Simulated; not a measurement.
**The vacancy V_O (site 2) in K2MoO4 (C2/m) at charge −1**

One charge state (−1) of a vacancy in K2MoO4 (C2/m), run in a cell of 56 host atoms with 1 O taken out.

Main program and level: unnamed code; plane-wave PAW DFT, PBEsol and r2SCAN; relaxation and single points of a defect supercell at fixed charge in a uniform background.

This is a report of a sequence of runs, with most program output left out.

### Step 1. The starting structure

The cell holds 55 atoms: 16 K, 8 Mo and 31 O. Its edges and angles: a = 9.638 Å, b = 11.282 Å, c = 13.703 Å, α = 44.1°, β = 91.4°, γ = 81.4°. It derives from K2MoO4 (space group C2/m). Nearest the centre at fractional (0.637, 0.725, 0.363): Mo23 at 1.77 Å, K15 at 2.65 Å, K11 at 2.75 Å, O36 at 2.90 Å, O29 at 2.90 Å, O54 at 2.94 Å, K5 at 3.19 Å, K8 at 3.19 Å. The cell carries charge −1.

Known beforehand: the electronic dielectric constant, (2.71, 2.75, 2.72), and the static one, principal values (5.40, 6.49, 13.84), from a response run on this crystal (DFPT, PBEsol) at that run's own cell.

The cell's shortest repeat is 9.6 Å.

The total moment is held at 1 μB.

### Step 2. Geometry, PBEsol

Random displacements of about 0.05 Å break the site symmetry at the start, so that the relaxation can reach a distorted minimum if there is one. Forces are taken at one point at (¼, ¼, ¼). The cell holds 1 electron more than the neutral one, with a uniform background that keeps it neutral on the whole. The electron count is odd, so at least one spin is unpaired; this run locks the moment at 1 μB.

qm1_M1.relax/input.yaml reads:

```yaml
crystal:
  lattice:
    - [-3.24276049, 6.0559037, 6.76040207]
    - [9.04886798, 0.0, 6.73828767]
    - [12.29162847, 6.0559037, -0.0221144]
  atoms:
    - { symbol: K, position: [0.13761593, 0.62723073, 0.36238407] }
    - { symbol: K, position: [0.13761593, 0.62723073, 0.86238407] }
    - { symbol: K, position: [0.63761593, 0.12723073, 0.36238407] }
    - { symbol: K, position: [0.63761593, 0.12723073, 0.86238407] }
    - { symbol: K, position: [0.36238407, 0.87276927, 0.13761593] }
    - { symbol: K, position: [0.36238407, 0.87276927, 0.63761593] }
    - { symbol: K, position: [0.86238407, 0.37276927, 0.13761593] }
    - { symbol: K, position: [0.86238407, 0.37276927, 0.63761593] }
    - { symbol: K, position: [0.20372179, 0.04731594, 0.29627821] }
    - { symbol: K, position: [0.20372179, 0.04731594, 0.79627821] }
    - { symbol: K, position: [0.70372179, 0.54731594, 0.29627821] }
    - { symbol: K, position: [0.70372179, 0.54731594, 0.79627821] }
    - { symbol: K, position: [0.29627821, 0.45268406, 0.20372179] }
    - { symbol: K, position: [0.29627821, 0.45268406, 0.70372179] }
    - { symbol: K, position: [0.79627821, 0.95268406, 0.20372179] }
    - { symbol: K, position: [0.79627821, 0.95268406, 0.70372179] }
    - { symbol: Mo, position: [0.47504714, 0.29941831, 0.02495286] }
    - { symbol: Mo, position: [0.47504714, 0.29941831, 0.52495286] }
    - { symbol: Mo, position: [0.97504714, 0.79941831, 0.02495286] }
    - { symbol: Mo, position: [0.97504714, 0.79941831, 0.52495286] }
    - { symbol: Mo, position: [0.02495286, 0.20058169, 0.47504714] }
    - { symbol: Mo, position: [0.02495286, 0.20058169, 0.97504714] }
    - { symbol: Mo, position: [0.52495286, 0.70058169, 0.47504714] }
    - { symbol: Mo, position: [0.52495286, 0.70058169, 0.97504714] }
    - { symbol: O, position: [0.41436176, 0.51096924, 0.34694589] }
    - { symbol: O, position: [0.41436176, 0.51096924, 0.84694589] }
    - { symbol: O, position: [0.91436176, 0.01096924, 0.34694589] }
    - { symbol: O, position: [0.91436176, 0.01096924, 0.84694589] }
    - { symbol: O, position: [0.34694589, 0.72772311, 0.41436176] }
    - { symbol: O, position: [0.34694589, 0.72772311, 0.91436176] }
    - { symbol: O, position: [0.84694589, 0.22772311, 0.41436176] }
    - { symbol: O, position: [0.84694589, 0.22772311, 0.91436176] }
    - { symbol: O, position: [0.08563824, 0.98903076, 0.15305411] }
    - { symbol: O, position: [0.08563824, 0.98903076, 0.65305411] }
    - { symbol: O, position: [0.58563824, 0.48903076, 0.15305411] }
    - { symbol: O, position: [0.58563824, 0.48903076, 0.65305411] }
    - { symbol: O, position: [0.15305411, 0.77227689, 0.08563824] }
    - { symbol: O, position: [0.15305411, 0.77227689, 0.58563824] }
    - { symbol: O, position: [0.65305411, 0.27227689, 0.08563824] }
    - { symbol: O, position: [0.65305411, 0.27227689, 0.58563824] }
    - { symbol: O, position: [0.13656592, 0.22467252, 0.36343408] }
    - { symbol: O, position: [0.13656592, 0.22467252, 0.86343408] }
    - { symbol: O, position: [0.63656592, 0.72467252, 0.86343408] }
    - { symbol: O, position: [0.36343408, 0.27532748, 0.13656592] }
    - { symbol: O, position: [0.36343408, 0.27532748, 0.63656592] }
    - { symbol: O, position: [0.86343408, 0.77532748, 0.13656592] }
    - { symbol: O, position: [0.86343408, 0.77532748, 0.63656592] }
    - { symbol: O, position: [0.47534799, 0.14239928, 0.02465201] }
    - { symbol: O, position: [0.47534799, 0.14239928, 0.52465201] }
    - { symbol: O, position: [0.97534799, 0.64239928, 0.02465201] }
    - { symbol: O, position: [0.97534799, 0.64239928, 0.52465201] }
    - { symbol: O, position: [0.02465201, 0.35760072, 0.47534799] }
    - { symbol: O, position: [0.02465201, 0.35760072, 0.97534799] }
    - { symbol: O, position: [0.52465201, 0.85760072, 0.47534799] }
    - { symbol: O, position: [0.52465201, 0.85760072, 0.97534799] }
  host:
    repeats: [1, 1, 1]
    atoms:
      - { symbol: K, position: [0.13761593, 0.62723073, 0.36238407] }
      - { symbol: K, position: [0.13761593, 0.62723073, 0.86238407] }
      # ... 54 more atoms of the perfect host
total_charge: -1
basis:
  ecutwfc: 420
  xc_grid: 2
hamiltonian:
  xc: pbesol
kpoints:
  mp_grid: { grid: [1, 1, 1], shift: [0.25, 0.25, 0.25] }
magnetization:
  spin_polarized: true
  initial_magnetization: 1
  spin_locking: { lock_magnetization: hard }
scf:
  occupations: { method: fixed }
  max_iter: 60
output:
  forces: true
  charged_corrections:
    epsilon: [2.71, 2.75, 2.72]
    static_epsilon: [[6.43, 0.0, -0.24], [0.0, 13.84, 0.0], [-0.24, 0.0, 5.46]]
    defect_position: [0.636566, 0.724673, 0.363434]
relax:
  f_tol: 0.02
  max_steps: 80
  random_displacement: { amplitude: 0.05, seed: 2632 }
checkpoint:
  write: "../qm1_M1.relax.run"
  compress: false
  write_wavefunctions: true
  write_every: 100000
```

Run with:

```
dft run input.yaml --threads 4 --pin off --max-ram 7536MiB --backend cpu --events-out ev --progress --plain --runs-dir out
```

Run time: 9.3 min. Hardware: 4 threads of Arm Neoverse V1, shared host; peak memory 3.2 GiB; 37 min of CPU time.

The steps of the relaxation:

| step | energy less that of the first step (eV) | largest force component (eV/Å) |
| --- | --- | --- |
| 1 | 0.0000 | 3.8005 |
| 2 | -1.3865 | 0.8138 |
| 3 | -1.5508 | 0.2575 |
| 4 | -1.5474 | 0.2568 |
| 5 | -1.5889 | 0.0553 |
| 6 | -1.5911 | 0.0355 |
| 7 | -1.5924 | 0.0993 |
| 8 | -1.5930 | 0.1034 |
| 9 | -1.5931 | 0.0277 |
| 10 | -1.5935 | 0.0276 |
| 11 | -1.5937 | 0.0249 |
| 12 | -1.5937 | 0.0127 |
| 13 | -1.5937 | 0.0128 |

Relaxation step 4 was tried and not accepted.

The atoms that moved most (Å, from the sites as typed, ahead of the random displacement, the mean shift of all atoms taken out):

| atom | dx | dy | dz | length |
| --- | --- | --- | --- | --- |
| O29 | -0.156 | -0.118 | 0.240 | 0.309 |
| O54 | 0.177 | 0.133 | 0.011 | 0.222 |
| O36 | -0.174 | 0.074 | 0.114 | 0.221 |
| Mo23 | 0.171 | 0.010 | -0.003 | 0.171 |
| O47 | -0.010 | 0.146 | -0.004 | 0.146 |
| K5 | -0.002 | -0.098 | 0.020 | 0.100 |
| O37 | 0.027 | 0.023 | -0.086 | 0.093 |
| O49 | 0.025 | -0.076 | -0.034 | 0.087 |

The largest force component ends at 0.0128 eV/Å, within the tolerance of 0.02 eV/Å. The energy fell by 1.59 eV, counted from the randomly displaced start.

Neighbours of the ideal centre at the end:

| atom | distance (Å) |
| --- | --- |
| Mo23 | 1.927 |
| K15 | 2.612 |
| O29 | 2.727 |
| O36 | 2.766 |
| K11 | 2.774 |
| O54 | 3.128 |
| K8 | 3.246 |
| K5 | 3.288 |

### Step 3. Levels and charges at this geometry

Defect states can disperse in a cell of this size, so the energy is taken again at a 2×2×2 shifted mesh, on the relaxed structure. This run also reports how far each state near the gap is spread, and the spin density at the nuclei.

The sampling is now a 2×2×2 shifted mesh.

qm1_M1.point/input.yaml reads:

```yaml
crystal:
  checkpoint: "../qm1_M1.relax.run"
  host: checkpoint
total_charge: -1
basis:
  ecutwfc: 420
  xc_grid: 2
hamiltonian:
  xc: pbesol
kpoints:
  mp_grid: { grid: [2, 2, 2], shift: [0.5, 0.5, 0.5] }
magnetization:
  spin_polarized: true
  initial_magnetization: 1
  spin_locking: { lock_magnetization: hard }
scf:
  occupations: { method: fermi_dirac, width: 0.01 }
  max_iter: 60
output:
  forces: true
  eigenvalues: true
  charged_corrections:
    epsilon: [2.71, 2.75, 2.72]
    static_epsilon: [[6.43, 0.0, -0.24], [0.0, 13.84, 0.0], [-0.24, 0.0, 5.46]]
    defect_position: [0.636566, 0.724673, 0.363434]
  eigenstates: { localisation: true }
  populations: true
  efg: {}
checkpoint:
  read: "../qm1_M1.relax.run"
  write: "../qm1_M1.point.run"
  compress: false
  write_wavefunctions: false
  write_every: 100000
```

Elapsed: 4.1 min, on 4 threads; peak memory 5.4 GiB.

Under PBEsol at a 2×2×2 shifted mesh the largest force component on this structure is 0.05 eV/Å.

States next to the filling edge at the first k-point, on the run's own zero (eigenstates.tsv). The participation number counts the atoms that a state is spread over, of 55; bands count from 0.

| spin | band | energy (eV) | occupation | participation | largest share on | share |
| --- | --- | --- | --- | --- | --- | --- |
| down | 215 | 3.272 | 1.00 | 15.1 | O52 | 0.12 |
| down | 216 | 3.304 | 1.00 | 18.3 | O30 | 0.08 |
| down | 217 | 3.331 | 1.00 | 7.7 | O29 | 0.24 |
| down | 218 | 3.416 | 1.00 | 5.3 | O29 | 0.29 |
| down | 219 | 3.561 | 1.00 | 3.9 | O54 | 0.41 |
| down | 220 | 6.396 | 1.00 | 2.5 | Mo23 | 0.62 |
| down | 221 | 7.895 | 0.00 | 19.8 | Mo19 | 0.11 |
| down | 222 | 8.004 | 0.00 | 18.7 | Mo24 | 0.13 |
| down | 223 | 8.018 | 0.00 | 16.2 | Mo22 | 0.16 |
| down | 224 | 8.027 | 0.00 | 18.6 | Mo24 | 0.12 |
| down | 225 | 8.059 | 0.00 | 16.5 | Mo20 | 0.15 |
| up | 216 | 3.300 | 1.00 | 19.0 | O30 | 0.08 |
| up | 217 | 3.318 | 1.00 | 9.1 | O29 | 0.21 |
| up | 218 | 3.397 | 1.00 | 5.7 | O29 | 0.28 |
| up | 219 | 3.543 | 1.00 | 4.1 | O54 | 0.39 |
| up | 220 | 6.278 | 1.00 | 2.5 | Mo23 | 0.63 |
| up | 221 | 7.802 | 0.94 | 19.3 | Mo23 | 0.13 |
| up | 222 | 7.843 | 0.22 | 5.5 | Mo23 | 0.39 |
| up | 223 | 7.948 | 0.00 | 11.5 | Mo21 | 0.19 |
| up | 224 | 7.969 | 0.00 | 18.0 | Mo20 | 0.14 |
| up | 225 | 7.982 | 0.00 | 16.4 | Mo19 | 0.16 |
| up | 226 | 7.995 | 0.00 | 14.4 | Mo17 | 0.20 |

Löwdin populations of the atoms near the centre, and their excess over far atoms of the same element, which can also hold differences between inequivalent host sites (the log counts sites from 0):

| atom | distance from the centre (Å) | electrons | excess |
| --- | --- | --- | --- |
| Mo23 | 1.93 | 13.221 | 0.737 |
| K15 | 2.61 | 8.267 | 0.071 |
| O29 | 2.73 | 6.727 | 0.009 |
| O36 | 2.77 | 6.737 | 0.019 |
| K11 | 2.77 | 8.221 | 0.025 |
| O54 | 3.13 | 6.756 | 0.039 |
| K8 | 3.25 | 8.226 | 0.030 |
| K5 | 3.29 | 8.223 | 0.027 |

The largest moments in the atoms' spheres: Mo23 0.15, O54 0.04, Mo19 0.04, Mo24 0.04, Mo21 0.04, Mo17 0.03 μB.

Contact couplings A = (2/3) μ0 ge μB gN μN ρs / (2S h), for each element's most abundant magnetic isotope:

| atom | isotope | distance from the centre (Å) | contact spin density (e/Å³) | A (MHz) |
| --- | --- | --- | --- | --- |
| Mo23 | 95Mo | 1.93 | -0.237 | 10.3 |
| Mo19 | 95Mo | 5.32 | -0.140 | 6.1 |
| Mo24 | 95Mo | 5.62 | -0.134 | 5.8 |
| Mo21 | 95Mo | 5.59 | -0.126 | 5.5 |
| Mo22 | 95Mo | 6.06 | -0.107 | 4.6 |
| Mo17 | 95Mo | 4.39 | -0.101 | 4.4 |
| Mo20 | 95Mo | 4.41 | -0.0942 | 4.1 |
| K6 | 39K | 5.66 | 0.112 | 3.5 |
| K11 | 39K | 2.77 | 0.0921 | 2.9 |
| Mo18 | 95Mo | 4.19 | -0.0522 | 2.3 |

### Step 4. Single point on the relaxed structure, r2SCAN

r2SCAN on the same structure is run to see how far the result rests on the functional, though not on the errors that semilocal functionals share; the sampling changes too, to one point at (¼, ¼, ¼), so differences hold both changes. This run also reports how far each state near the gap is spread, and the spin density at the nuclei.

The sampling is now one point at (¼, ¼, ¼).

qm1_M1.r2scan/input.yaml, as its differences from qm1_M1.point/input.yaml of step 3:

```diff
@@ -5,8 +5,8 @@
 basis:
-  ecutwfc: 420
+  ecutwfc: 500
   xc_grid: 2
 hamiltonian:
-  xc: pbesol
+  xc: r2scan
 kpoints:
-  mp_grid: { grid: [2, 2, 2], shift: [0.5, 0.5, 0.5] }
+  mp_grid: { grid: [1, 1, 1], shift: [0.25, 0.25, 0.25] }
 magnetization:
@@ -29,4 +29,3 @@
 checkpoint:
-  read: "../qm1_M1.relax.run"
-  write: "../qm1_M1.point.run"
+  write: "../qm1_M1.r2scan.run"
   compress: false
```

The job ended after 4.3 min (4 threads; peak memory 4.1 GiB; 17 min of CPU time).

Under r2SCAN at one point at (¼, ¼, ¼) the largest force component on this structure is 0.18 eV/Å, so it isn't at rest in these settings.

The largest moments in the atoms' spheres: Mo23 0.17, Mo19 0.05, Mo24 0.04, O54 0.04, Mo21 0.04, Mo17 0.04 μB.

Contact couplings A = (2/3) μ0 ge μB gN μN ρs / (2S h), for each element's most abundant magnetic isotope:

| atom | isotope | distance from the centre (Å) | contact spin density (e/Å³) | A (MHz) |
| --- | --- | --- | --- | --- |
| Mo23 | 95Mo | 1.93 | -0.546 | 23.7 |
| Mo19 | 95Mo | 5.32 | -0.330 | 14.3 |
| Mo24 | 95Mo | 5.62 | -0.310 | 13.5 |
| Mo21 | 95Mo | 5.59 | -0.280 | 12.1 |
| Mo17 | 95Mo | 4.39 | -0.268 | 11.6 |

From the caveats of place-levels on the PBEsol run of this state at a 2×2×2 shifted mesh, each cut to its opening words:

- charge −1 (1 μB): it parts from the run at its places by a charge that spreads by about 2.5 Å along one vector (1.6 Å or more is wide), by its potential at epsilon [2.71, 2.75, [...]
- charge −1 (1 μB): a band-filling correction moves a carrier to the host's band edge, which changes its energy by -0.167 eV
- charge −1 (1 μB): its displacements don't fall off away from the defect: farther atoms stand 0.05 Å off the host's places

### Step 5. Results

```yaml
charge: −1
total_moment: 1.00 μB, locked in the input
energy_gained_in_the_first_finished_relaxation_of_this_state_as_set_up: 1.59 eV, from the randomly displaced start
largest_displacement_from_the_ideal_sites_pbesol: 0.31 Å
atoms_nearest_to_the_centre_pbesol: Mo 1.93, K 2.61, O 2.73, O 2.77, K 2.77, O 3.13 Å
states_at_the_filling_edge_pbesol_2x2x2_shifted_mesh: filled in part
states_at_the_filling_edge_r2scan_one_point_at: filled in part
```

**Reading.** At charge −1 the cell relaxes by 1.59 eV from its start (a figure that depends in part on that start) in its first finished relaxation; after the last one (PBEsol) atoms stand up to 0.31 Å from the ideal sites. place-levels (PBEsol) holds charge −1 at 1 μB, and puts (0/−1) at 4.33 eV (with band filling) above the valence top, with a gap of 4.33 eV. The energy fell by 1.594 eV from the randomly displaced start; against the sites as typed, O29 ends farthest off, by 0.31 Å, once the mean shift is taken out. Against a neutral run at the same places, place-levels reads the difference in charge as wide (2.46 Å where it is widest against the cell, wide from 1.62 Å); the carrier so read can be that of either run. Under PBEsol at a 2×2×2 shifted mesh, some levels at the filling edge are filled in part, under a smearing of 0.01 eV. Under PBEsol at a 2×2×2 shifted mesh, the place-levels run that reads this state adds a band-filling term of -0.17 eV, which it does where it finds carriers beyond a band edge of the host. Under PBEsol the spin or a carrier reads as spread out; as far as it is, those hyperfine couplings shrink as the cell grows and aren't those of a centre alone. Under r2SCAN at one point at (¼, ¼, ¼), some levels at the filling edge are filled in part, under a smearing of 0.01 eV. Under r2SCAN at one point at (¼, ¼, ¼), the place-levels run that reads this state adds a band-filling term of -0.11 eV, which it does where it finds carriers beyond a band edge of the host. What this leaves open (PBEsol results): PBEsol makes the gap too small and tends to spread out bound carriers.

[Logs are printed without paths, hosts, clocks, repeated set-up lines and the standing remarks that a program may print on its own settings, such as how far it seeks lower states.]

[Hosts, paths, dates, database ids (printed as entryN), source tags and the programs' standing remarks are cut or masked in the printed files.]

[A defect's name tells the site on which it was built; relaxed atoms can leave that site.]

[For some hosts the program warned that the k-mesh of the response run may be too coarse for force constants and the static dielectric constant; such warnings are not shown here.]
